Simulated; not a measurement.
**V_O-V_Sr (+1) in a 54-atom cell of SrO (Fm-3m)**

How does the lattice of SrO (Fm-3m) respond to V_O-V_Sr at charge +1, and which states lie at the filling edge? The model is a cell of 54 host atoms with 1 O and 1 Sr taken out.

Program: an electronic-structure code. Level of theory: plane-wave PAW DFT, r2SCAN; relaxation and single points of a defect supercell at fixed charge in a uniform background. Results are calculated unless marked as measured.

## Step 1: The starting structure

The cell holds 52 atoms: 26 Sr and 26 O. Cell: a = 10.947 Å, b = 10.947 Å, c = 10.947 Å, α = 60.0°, β = 60.0°, γ = 60.0°. It derives from SrO (space group Fm-3m). Nearest the centre at fractional (0.583, 0.583, 0.417): O33 at 2.88 Å, O45 at 2.88 Å, Sr30 at 2.88 Å, Sr42 at 2.88 Å, O35 at 2.88 Å, O47 at 2.88 Å, Sr32 at 2.88 Å, Sr44 at 2.88 Å. The cell carries charge +1.

Structure file:

```xyz
52
Lattice="0.0000 7.7404 7.7404 7.7404 0.0000 7.7404 7.7404 7.7404 0.0000" Properties=species:S:1:pos:R:3 pbc="T T T"
Sr    2.5801    2.5801    2.5801
O     0.0000    0.0000    0.0000
Sr    5.1603    5.1603    2.5801
O     2.5801    2.5801    0.0000
Sr    7.7404    7.7404    2.5801
O     5.1603    5.1603    0.0000
Sr    5.1603    2.5801    5.1603
O     2.5801    0.0000    2.5801
Sr    7.7404    5.1603    5.1603
O     5.1603    2.5801    2.5801
Sr   10.3205    7.7404    5.1603
O     7.7404    5.1603    2.5801
Sr    7.7404    2.5801    7.7404
O     5.1603    0.0000    5.1603
Sr   10.3205    5.1603    7.7404
O     7.7404    2.5801    5.1603
Sr   12.9007    7.7404    7.7404
O    10.3205    5.1603    5.1603
Sr    2.5801    5.1603    5.1603
O     0.0000    2.5801    2.5801
Sr    5.1603    7.7404    5.1603
O     2.5801    5.1603    2.5801
Sr    7.7404   10.3205    5.1603
O     5.1603    7.7404    2.5801
Sr    5.1603    5.1603    7.7404
O     2.5801    2.5801    5.1603
O     5.1603    5.1603    5.1603
Sr   10.3205   10.3205    7.7404
O     7.7404    7.7404    5.1603
Sr    7.7404    5.1603   10.3205
O     5.1603    2.5801    7.7404
Sr   10.3205    7.7404   10.3205
O     7.7404    5.1603    7.7404
Sr   12.9007   10.3205   10.3205
O    10.3205    7.7404    7.7404
Sr    2.5801    7.7404    7.7404
O     0.0000    5.1603    5.1603
Sr    5.1603   10.3205    7.7404
O     2.5801    7.7404    5.1603
Sr    7.7404   12.9007    7.7404
O     5.1603   10.3205    5.1603
Sr    5.1603    7.7404   10.3205
O     2.5801    5.1603    7.7404
Sr    7.7404   10.3205   10.3205
O     5.1603    7.7404    7.7404
Sr   10.3205   12.9007   10.3205
O     7.7404   10.3205    7.7404
Sr    7.7404    7.7404   12.9007
O     5.1603    5.1603   10.3205
Sr   10.3205   10.3205   12.9007
Sr   12.9007   12.9007   12.9007
O    10.3205   10.3205   10.3205
```

The host's dielectric constants go in as inputs: 3.86 for the electrons alone, 21.43 with the ions, computed on the host (DFPT, PBEsol, on the r2SCAN cell), and a cell off the functional's own equilibrium shifts the ionic part.

The cell's shortest repeat is 10.9 Å.

The total moment is held at 1 μB.

## Step 2: Relaxing the atoms, r2SCAN

Each atom starts 0.05 Å or so off its site in a random direction: a symmetric start keeps its symmetry, and would miss off-centre moves and Jahn–Teller distortions. Forces are taken at one point at (¼, ¼, ¼). The cell holds 1 electron fewer than the neutral one, with a uniform background that keeps it neutral on the whole. The electron count is odd, so at least one spin is unpaired; this run locks the moment at 1 μB.

Contents of qp1_M1.relax/input.yaml:

```yaml
crystal:
  lattice:
    - [0.0, 2.58013597, 2.58013597]
    - [2.58013597, 0.0, 2.58013597]
    - [2.58013597, 2.58013597, 0.0]
  atoms:
    - { symbol: Sr, position: [0.5, 0.5, 0.5] }
    - { symbol: O, position: [0.0, 0.0, 0.0] }
  supercell: [3, 3, 3]
  defects: [{ vacancy: 51 }, { vacancy: 26 }]
total_charge: 1
basis:
  ecutwfc: 500
  xc_grid: 2
hamiltonian:
  xc: r2scan
  pseudopotentials: { kind: paw, paw: { folder: soft_1 } }
kpoints:
  mp_grid: { grid: [1, 1, 1], shift: [0.25, 0.25, 0.25] }
magnetization:
  spin_polarized: true
  initial_magnetization: 1
  spin_locking: { lock_magnetization: hard }
scf:
  occupations: { method: fixed }
  max_iter: 60
output:
  forces: true
  charged_corrections:
    epsilon: 3.86
    static_epsilon: 21.43
    defect_position: [0.583333, 0.583333, 0.416667]
relax:
  f_tol: 0.02
  max_steps: 80
  random_displacement: { amplitude: 0.05, seed: 7884 }
checkpoint:
  write: "../qp1_M1.relax.run"
  compress: false
  write_wavefunctions: true
  write_every: 100000
```

Launch:

```sh
$ dft run input.yaml --threads 4 --pin off --max-ram 15073MiB --backend cpu --events-out ev --progress --plain --runs-dir out
```

Numbers of over 12 decimals in the logs are rounded to 6 here.

Output:

```text
[... repeated set-up lines and file paths are left out, and long positions are rounded to six places ...]
Warning: This run holds its total moment fixed (magnetization.spin_locking.lock_magnetization: hard) and mixes its density by anderson or broyden (scf.mixing.algorithm, typed or taken by auto). [...]
Engine: dft, aarch64-unknown-linux-gnu
Pseudopotentials: kind: paw
Pseudopotential: Sr, paw, valence charge 10, recommended cutoff 500 eV (meta_gga), soft_1/Sr.paw
Pseudopotential: O, paw, valence charge 6, recommended cutoff 500 eV (meta_gga), soft_1/O.paw
Functional definition: r2SCAN
  parameter k0 = 0.174
  parameter k1 = 0.065
  parameter a1 = 4.9479
  exchange = r2scan_x(k0 = k0, k1 = k1, a1 = a1)
  correlation = r2scan_c
Crystal: 52 atoms, lattice volume = 927.516 Å³
Basis set: ecut = 500 eV, 23505 PW (Γ), exchange–correlation on 160×160×160 points (8 copies of the dense FFT grid, shifted against one another)
Bands: 260, of which v1, the nominal top of the filled ones, is band 208 counted from 1 (207 counted from 0)
Symmetry: 1 space group operations
k-points: 1
Non-local potential: Sr, projectors of the file, l = 0: 3, l = 1: 2, l = 2: 2
Non-local potential: O, projectors of the file, l = 0: 2, l = 1: 2, l = 2: 1
PAW form: soft (Blöchl's): semilocal exchange-correlation on the pseudo side does not see the compensation charge
PAW frozen core: Sr, regenerated for the run's functional (the file was generated under x = pbe(κ = 0.804, μ = 0.219515), c = pbe(β = 0.066725))
PAW frozen core: O, regenerated for the run's functional (the file was generated under x = pbe(κ = 0.804, μ = 0.219515), c = pbe(β = 0.066725))
PAW one-centre angular grid: Sr, 302 points (default); XC on 160 Gauss nodes
PAW one-centre angular grid: O, 302 points (default); XC on 160 Gauss nodes
Initial density: superposition of atomic densities (chi_scale 0.1, normalization cell, long waves kept (reshape's long-wave potential 0.29 eV rms))
Starting moments: Σ|m| = 1 μB on 52 of 52 sites
Initial wavefunctions: pseudopotential atomic-orbital guess
Functional: x = r2scan, c = r2scan; τ floored in thin density (d = 2e-4 eV/Å³)
SCF iter   1: F=—  HF=-107308.190958 eV  |F-HF|=—  |Δ(HF+E_count)|=         —  Δρ=4.05e-2 (↑3.57e-2 ↓4.05e-2)  dr2=4.96e1  dr2_τ=5.28e-1  dr2_m=4.37e-1  M=1.000 μB ∫|m|=1.096 μB  β_m=1.20  ethr=3.10e-3  ⟨swp⟩=17.0  Hψ=3074  notcnv=0  defer=98
preconditioner: auto → Resta (q_TF=auto, 2.386 Å⁻¹)  ε∞=3.1  [insulator: Δε(μ)=0.096 eV  Ē_g=15.898 eV  n_scr=180 (ndim 8)  ℏωp=23.2 eV  f_vac=0.003  ε∞_Penn≈3.1]
spin=Collinear: Resta preconditioning applied to the charge; magnetization (m = ρ↑ − ρ↓) channel mixes plain (no charge-response kernel on spin).
SCF iter   2: F=—  HF=-107304.253579 eV  |F-HF|=—  |Δ(HF+E_count)|=    3.94e0  Δρ=2.26e-2 (↑1.64e-2 ↓2.26e-2)  dr2=1.45e1  dr2_τ=2.72e-1  dr2_m=6.24e-1  M=1.000 μB ∫|m|=1.248 μB  β_m=1.20  ethr=3.10e-3  ⟨swp⟩=3.0  Hψ=915  notcnv=0  defer=99  κ⁻¹=1.0e0(r=1)
SCF iter   3: F=—  HF=-107304.229368 eV  |F-HF|=—  |Δ(HF+E_count)|=   2.42e-2  Δρ=1.20e-2 (↑1.19e-2 ↓1.20e-2)  dr2=7.14e0  dr2_τ=5.05e-2  dr2_m=1.74e-2  M=1.000 μB ∫|m|=1.244 μB  β_m=1.20  ethr=3.10e-3  ⟨swp⟩=3.0  Hψ=882  notcnv=0  defer=101  κ⁻¹=9.1e-2(r=2)
SCF iter   4: F=—  HF=-107305.161844 eV  |F-HF|=—  |Δ(HF+E_count)|=   9.32e-1  Δρ=2.14e-2 (↑7.11e-3 ↓2.14e-2)  dr2=8.45e0  dr2_τ=1.10e-1  dr2_m=8.30e-1  M=1.000 μB ∫|m|=1.368 μB  β_m=1.20  ethr=1.72e-3  ⟨swp⟩=4.0  Hψ=459  notcnv=0  defer=100  κ⁻¹=2.6e-2(r=3)
SCF iter   5: F=—  HF=-107304.973774 eV  |F-HF|=—  |Δ(HF+E_count)|=   1.88e-1  Δρ=1.40e-2 (↑6.34e-3 ↓1.40e-2)  dr2=4.74e0  dr2_τ=4.22e-2  dr2_m=2.87e-1  M=1.000 μB ∫|m|=1.294 μB  β_m=1.20  ethr=1.72e-3  ⟨swp⟩=2.0  Hψ=727  notcnv=0  defer=99  κ⁻¹=4.5e-3(r=4)
SCF iter   6: F=—  HF=-107305.263019 eV  |F-HF|=—  |Δ(HF+E_count)|=   2.89e-1  Δρ=1.91e-2 (↑3.72e-3 ↓1.91e-2)  dr2=4.32e0  dr2_τ=9.24e-2  dr2_m=8.45e-1  M=1.000 μB ∫|m|=1.408 μB  β_m=1.20  ethr=1.14e-3  ⟨swp⟩=3.5  Hψ=943  notcnv=0  defer=99  κ⁻¹=1.1e-3(r=5)
SCF iter   7: F=—  HF=-107305.420643 eV  |F-HF|=—  |Δ(HF+E_count)|=   1.58e-1  Δρ=1.19e-2 (↑2.01e-3 ↓1.19e-2)  dr2=2.13e0  dr2_τ=3.36e-2  dr2_m=2.74e-1  M=1.000 μB ∫|m|=1.320 μB  β_m=1.20  ethr=1.04e-3  ⟨swp⟩=3.0  Hψ=908  notcnv=0  defer=101  κ⁻¹=1.0e-3(r=6)
SCF iter   8: F=—  HF=-107305.366371 eV  |F-HF|=—  |Δ(HF+E_count)|=   5.43e-2  Δρ=9.52e-3 (↑1.68e-3 ↓9.52e-3)  dr2=1.40e0  dr2_τ=1.90e-2  dr2_m=1.73e-1  M=1.000 μB ∫|m|=1.309 μB  β_m=1.20  ethr=5.14e-4  ⟨swp⟩=1.5  Hψ=494  notcnv=0  defer=101  κ⁻¹=4.2e-4(r=7)
SCF iter   9: F=—  HF=-107305.285620 eV  |F-HF|=—  |Δ(HF+E_count)|=   8.08e-2  Δρ=6.20e-3 (↑1.21e-3 ↓6.20e-3)  dr2=6.13e-1  dr2_τ=8.39e-3  dr2_m=7.76e-2  M=1.000 μB ∫|m|=1.291 μB  β_m=1.20  ethr=3.37e-4  ⟨swp⟩=3.0  Hψ=616  notcnv=0  defer=101  κ⁻¹=2.6e-4(r=8)
SCF iter  10: F=—  HF=-107305.317231 eV  |F-HF|=—  |Δ(HF+E_count)|=   3.16e-2  Δρ=1.32e-2 (↑9.30e-4 ↓1.32e-2)  dr2=2.55e0  dr2_τ=3.56e-2  dr2_m=3.58e-1  M=1.000 μB ∫|m|=1.307 μB  β_m=1.20  ethr=1.48e-4  ⟨swp⟩=2.0  Hψ=512  notcnv=0  defer=101  κ⁻¹=4.7e-4(r=8)
SCF iter  11: F=—  HF=-107305.312492 eV  |F-HF|=—  |Δ(HF+E_count)|=   4.74e-3  Δρ=7.29e-3 (↑6.20e-4 ↓7.29e-3)  dr2=7.46e-1  dr2_τ=1.05e-2  dr2_m=1.16e-1  M=1.000 μB ∫|m|=1.297 μB  β_m=1.20  ethr=1.48e-4  ⟨swp⟩=2.0  Hψ=622  notcnv=0  defer=101  κ⁻¹=1.9e-4(r=8)
SCF iter  12: F=—  HF=-107305.296172 eV  |F-HF|=—  |Δ(HF+E_count)|=   1.63e-2  Δρ=5.52e-3 (↑2.98e-4 ↓5.52e-3)  dr2=4.42e-1  dr2_τ=6.40e-3  dr2_m=6.35e-2  M=1.000 μB ∫|m|=1.268 μB  β_m=1.20  ethr=1.48e-4  ⟨swp⟩=2.0  Hψ=522  notcnv=0  defer=101  κ⁻¹=1.9e-4(r=8)
SCF iter  13: F=—  HF=-107305.294930 eV  |F-HF|=—  |Δ(HF+E_count)|=   1.24e-3  Δρ=5.06e-3 (↑3.07e-4 ↓5.06e-3)  dr2=3.67e-1  dr2_τ=5.37e-3  dr2_m=5.30e-2  M=1.000 μB ∫|m|=1.260 μB  β_m=1.20  ethr=1.07e-4  ⟨swp⟩=1.0  Hψ=430  notcnv=0  defer=101  κ⁻¹=2.0e-5(r=8)
SCF iter  14: F=—  HF=-107305.318975 eV  |F-HF|=—  |Δ(HF+E_count)|=   2.40e-2  Δρ=1.32e-2 (↑2.36e-4 ↓1.32e-2)  dr2=2.50e0  dr2_τ=3.48e-2  dr2_m=3.68e-1  M=1.000 μB ∫|m|=1.309 μB  β_m=1.20  ethr=8.85e-5  ⟨swp⟩=2.0  Hψ=441  notcnv=0  defer=101  κ⁻¹=2.2e-5(r=8)
SCF iter  15: F=—  HF=-107305.291775 eV  |F-HF|=—  |Δ(HF+E_count)|=   2.72e-2  Δρ=4.30e-3 (↑1.70e-4 ↓4.30e-3)  dr2=2.60e-1  dr2_τ=3.69e-3  dr2_m=4.02e-2  M=1.000 μB ∫|m|=1.260 μB  β_m=1.20  ethr=8.85e-5  ⟨swp⟩=2.0  Hψ=521  notcnv=0  defer=101  κ⁻¹=1.2e-5(r=8)
[...]
SCF iter   5: F=—  HF=-107307.516075 eV  |F-HF|=—  |Δ(HF+E_count)|=   1.69e-3  Δρ=4.47e-5 (↑1.55e-5 ↓4.47e-5)  dr2=3.11e-5  dr2_τ=5.88e-7  dr2_m=3.64e-6  M=1.000 μB ∫|m|=1.244 μB  β_m=1.20  ethr=1.22e-8  ⟨swp⟩=1.5  Hψ=445  notcnv=0  defer=96  κ⁻¹=3.4e-3(r=4)
SCF iter   6: F=—  HF=-107307.516075 eV  |F-HF|=—  |Δ(HF+E_count)|=   8.95e-7  Δρ=8.80e-6 (↑8.80e-6 ↓8.53e-6)  dr2=1.84e-6  dr2_τ=4.27e-8  dr2_m=1.94e-8  M=1.000 μB ∫|m|=1.244 μB  β_m=1.20  ethr=7.50e-9  ⟨swp⟩=2.0  Hψ=632  notcnv=0  defer=96  κ⁻¹=5.2e-4(r=5)
SCF iter   7: F=—  HF=-107307.516075 eV  |F-HF|=—  |Δ(HF+E_count)|=   2.19e-7  Δρ=8.33e-6 (↑5.24e-6 ↓8.33e-6)  dr2=1.29e-6  dr2_τ=2.23e-8  dr2_m=7.36e-8  M=1.000 μB ∫|m|=1.244 μB  β_m=1.20  ethr=4.43e-10  ⟨swp⟩=2.5  Hψ=811  notcnv=0  defer=96  κ⁻¹=1.4e-4(r=6)
SCF iter   8: F=—  HF=-107307.516075 eV  |F-HF|=—  |Δ(HF+E_count)|=   1.15e-7  Δρ=6.01e-6 (↑2.70e-6 ↓6.01e-6)  dr2=5.32e-7  dr2_τ=1.31e-8  dr2_m=7.28e-8  M=1.000 μB ∫|m|=1.244 μB  β_m=1.20  ethr=3.11e-10  ⟨swp⟩=2.5  Hψ=832  notcnv=0  defer=96  κ⁻¹=8.8e-5(r=7)
SCF iter   9: F=—  HF=-107307.516075 eV  |F-HF|=—  |Δ(HF+E_count)|=   4.06e-8  Δρ=3.27e-6 (↑1.34e-6 ↓3.27e-6)  dr2=1.56e-7  dr2_τ=3.48e-9  dr2_m=1.97e-8  M=1.000 μB ∫|m|=1.244 μB  β_m=1.20  ethr=1.28e-10  ⟨swp⟩=2.0  Hψ=612  notcnv=0  defer=96  κ⁻¹=2.8e-5(r=8)
SCF iter  10: F=—  HF=-107307.516075 eV  |F-HF|=—  |Δ(HF+E_count)|=   1.05e-8  Δρ=1.55e-6 (↑9.60e-7 ↓1.55e-6)  dr2=3.71e-8  dr2_τ=8.42e-10  dr2_m=3.16e-9  M=1.000 μB ∫|m|=1.244 μB  β_m=1.20  ethr=2.41e-11  ⟨swp⟩=4.0  Hψ=1432  notcnv=0  κ⁻¹=5.6e-5(r=8)
SCF iter  11: F=-107307.516075 eV  HF=-107307.516075 eV  |F-HF|=1.92e-9  |Δ(HF+E_count)|=   5.57e-9  Δρ=8.13e-7 (↑6.24e-7 ↓8.13e-7)  dr2=1.02e-8  dr2_τ=2.48e-10  dr2_m=5.58e-10  M=1.000 μB ∫|m|=1.244 μB  ethr=8.95e-12  ⟨swp⟩=3.0  Hψ=1078  notcnv=0
SCF 6 converged in 11 iterations: F = -107307.516075 eV  dr2 = 1.02e-8
relax step   6: F+E_penalty+E_count = -107307.51607494 eV  Δ(F+E_penalty+E_count) = -3.254e-4 eV  max|allowed force component| = 7.269e-3 eV/Å  Δτ_max = 0.0052 Å  (11 SCF iters, accepted)
NSCF: frozen V_eff on 1 k-points
the band table was solved once a step of the walk had ended and its energy, with any forces and stress, was formed, with the checks that follow a solve (2779 applications of the Hamiltonian). They found nothing against the state; [...]
iter 1 solved again at ethr=2.50e-12 eV; its pass at ethr=3.10e-3 eV (dr2=1.04e-8 eV) is discarded
SCF iter   1: F=—  HF=-107307.516075 eV  |F-HF|=—  |Δ(HF+E_count)|=         —  Δρ=8.14e-7 (↑6.23e-7 ↓8.14e-7)  dr2=1.02e-8  dr2_τ=2.48e-10  dr2_m=5.58e-10  M=1.000 μB ∫|m|=1.244 μB  β_m=1.20  ethr=2.50e-12  ⟨swp⟩=2.0  Hψ=1785  notcnv=0
SCF iter   2: F=-107307.516075 eV  HF=-107307.516075 eV  |F-HF|=2.94e-9  |Δ(HF+E_count)|=   1.69e-9  Δρ=4.83e-7 (↑4.71e-7 ↓4.83e-7)  dr2=4.19e-9  dr2_τ=1.16e-10  dr2_m=1.01e-10  M=1.000 μB ∫|m|=1.244 μB  ethr=2.46e-12  ⟨swp⟩=2.5  Hψ=962  notcnv=0
SCF 7 converged in 2 iterations: F = -107307.516075 eV  dr2 = 4.19e-9
NSCF: frozen V_eff on 1 k-points
the band table was solved once a step of the walk had ended and its energy, with any forces and stress, was formed, with the checks that follow a solve (1847 applications of the Hamiltonian). They found nothing against the state; [...]
SCF converged after 2 iterations
Stability not checked: this state was not tested for a lower state beside it, because the mixer in use, unlike msr1, does not test its closes by its own steps (another_mixer; see scf.mixing.algorithm and scf.lower_state_search)
Magnetization: 1.0000 μB (208.0000 up, 207.0000 down)
Absolute magnetization: 1.2423 μB (∫|ρ↑−ρ↓|, with the PAW one-centre terms)
Spin contamination: 0.0061 ħ² per cell (⟨S²⟩ above its minimum at these occupations)
Per-site moments (μB) at R_I (Å): [(-0.000330953, 1.060782), (0.110542, 0.989699), (-0.000335947, 1.060850), [... 49 left out ...]
Free energy (F): -107307.516075 eV
Harris-Foulkes:  -107307.516075 eV  (|F-HF|=2.94e-9)
Internal energy: -107307.516075 eV  (E = F + TS)
E sigma→0 (E₀):  -107307.516075 eV
Fermi energy:    7.063816 (↑ 7.017166, ↓ 7.063816) eV
--- Per-component energies (eV) ---
  E_band       = -2040.974469
  E_kinetic    = 10529.403980
  E_local      = -25058.995909  (includes V_loc(G=0)·N_el)
  E_nonlocal   = 7387.639374
  E_hartree    = 7066.234654
  E_xc         = -6178.243276
  E_vxc        = -7155.817434  (∫ρ·V_xc dr)
  E_paw        = -74782.173266  (= ΣΔE_a)
  E_vpaw       = -2287.275322  (= ΣTr[D̂ρ^β])
  E_aug_tail   = 0.006948  (compensation charges beyond the density's cutoff)
  E_vtau       = 411.595182  (kinetic-family band-sum trace: ∫τ·v_τ [+ j·A + Jᵃ·Aᵃ] dr)
  E_ewald      = -26266.761169
  E_core_change = -4.627410  (= ΣΔE_core)
  E_smearing   = -0.000000  (= −TS)
  E_closure    = 0.000000  (closes the sum)
  E_deformation_potential = 17.893349  (in the stress; not in F)
  Σ components = -107307.516075   (vs F -107307.516075, Δ=0.00e0)
--- Forces (eV/Å), atoms counted from 1 ---
  atom   1  Sr     0.00016675     0.00031832    -0.00014897
  atom   2  O      0.00042842    -0.00066084     0.00056704
  [... 22 atoms left out ...]
  atom  25  Sr     0.00136296     0.00000793     0.00120869
  [... 3 atoms left out ...]
  atom  29  O     -0.00025834     0.00017890     0.00420886
  atom  30  Sr     0.00025772     0.00031900    -0.00029676
  [... 1 atom left out ...]
  atom  32  Sr     0.00031750    -0.00003545     0.00075781
  atom  33  O     -0.00041869    -0.00362713     0.00051197
  [... 1 atom left out ...]
  atom  35  O      0.00281503    -0.00014355    -0.00035663
  [... 6 atoms left out ...]
  atom  42  Sr     0.00089981     0.00008386     0.00126147
  [... 1 atom left out ...]
  atom  44  Sr     0.00042257    -0.00064943     0.00167790
  atom  45  O     -0.00273090    -0.00010424    -0.00014184
  [... 1 atom left out ...]
  atom  47  O     -0.00041289     0.00194062    -0.00030096
  [... 5 atoms left out ...]
  max |Σ_I F_I| component: 4.81e-3 eV/Å
--- Charged-cell corrections in eV (Makov–Payne, q = +1.000 e, ε = 21.430) ---
  F (periodic)     = -107307.516075  (uncorrected; the corrections below are reported, never added to it)
  E_corr1          = +0.099502  (monopole, q²α_M/2εL)
  F Makov-Payne    = -107307.416573  (F + E_corr1; no measured alignment; for a localised charge, not one spread in a band: unchecked)
  no potential alignment in this run, which stands beside a crystal: run the host's input off dft write-host-input, and read the two finished runs by dft place-levels (neither reads a slab, a wire or a sheet, whose cell leaves a vacuum)
--- Band table (eV) ---
  k-point 0 ↑: bands = ["-26.5061", "-26.4552", "-26.4448", "-26.4431", [... 252 left out ...] "14.9849", "15.0745", "15.1415", "15.1600"]
  k-point 0 ↓: bands = ["-26.5069", "-26.4563", "-26.4460", "-26.4443", [... 252 left out ...] "14.9938", "15.0826", "15.1473", "15.1701"]
--- Relaxed structure (6 steps of the walk, 6 accepted, 0 SCFs on fresh bases) ---
  F+E_penalty+E_count = -107307.51607494 eV   max|allowed force component| = 7.269e-3 eV/Å
  atoms:
    - { symbol: Sr, position: [0.167210, 0.167314, 0.166204] }
    - { symbol: O, position: [-0.003572, -0.003508, 0.003943] }
    [... 22 atoms left out ...]
    - { symbol: Sr, position: [0.500528, 0.500604, 0.171641] }
    [... 3 atoms left out ...]
    - { symbol: O, position: [0.319602, 0.319725, 0.680679] }
    - { symbol: Sr, position: [0.486895, 0.844954, 0.155585] }
    [... 1 atom left out ...]
    - { symbol: Sr, position: [0.486812, 0.844905, 0.513362] }
    - { symbol: O, position: [0.322452, 0.682905, 0.317673] }
    [... 1 atom left out ...]
    - { symbol: O, position: [0.322367, 0.682959, 0.677700] }
    [... 6 atoms left out ...]
    - { symbol: Sr, position: [0.844831, 0.486971, 0.155608] }
    [... 1 atom left out ...]
    - { symbol: Sr, position: [0.844805, 0.486905, 0.513368] }
    - { symbol: O, position: [0.682817, 0.322541, 0.317652] }
    [... 1 atom left out ...]
    - { symbol: O, position: [0.682880, 0.322454, 0.677719] }
    [... 5 atoms left out ...]
```

Elapsed: 6.1 min, on 4 threads of Arm Neoverse V2, shared host; peak memory 3.7 GiB.

Step by step:

```
step  energy less that of the first step (eV)  largest force component (eV/Å)
   1                                   0.0000                          1.6933
   2                                  -1.8062                          0.8432
   3                                  -2.2099                          0.1512
   4                                  -2.2193                          0.0891
   5                                  -2.2225                          0.0252
   6                                  -2.2228                          0.0073
```

The atoms that moved most (Å, from the sites as typed, ahead of the random displacement, the mean shift of all atoms taken out):

| atom | dx | dy | dz | length |
| --- | --- | --- | --- | --- |
| O29 | 0.000 | 0.000 | -0.214 | 0.214 |
| O47 | -0.002 | 0.209 | 0.039 | 0.213 |
| O35 | 0.209 | -0.002 | 0.039 | 0.212 |
| O45 | -0.208 | 0.001 | 0.040 | 0.212 |
| O33 | 0.001 | -0.208 | 0.040 | 0.211 |
| Sr44 | -0.001 | 0.190 | -0.014 | 0.191 |
| Sr32 | 0.190 | -0.001 | -0.014 | 0.191 |
| Sr42 | -0.189 | 0.001 | -0.014 | 0.190 |

The largest force component ends at 0.0073 eV/Å, within the tolerance of 0.02 eV/Å. The energy fell by 2.22 eV, counted from the randomly displaced start.

The atoms nearest to the centre after the run:

```csv
atom,distance (Å)
Sr42,3.048
Sr30,3.048
O45,3.052
Sr44,3.053
O33,3.053
Sr32,3.053
O47,3.058
O35,3.058
```

(Part 1 of 2 ends here.)

[Logs are printed without paths, hosts, clocks, repeated set-up lines and the standing remarks that a program may print on its own settings, such as how far it seeks lower states.]

[Hosts, paths, dates, database ids (printed as entryN), source tags and the programs' standing remarks are cut or masked in the printed files.]

[A defect's name tells the site on which it was built; relaxed atoms can leave that site.]

[For some hosts the program warned that the k-mesh of the response run may be too coarse for force constants and the static dielectric constant; such warnings are not shown here.]
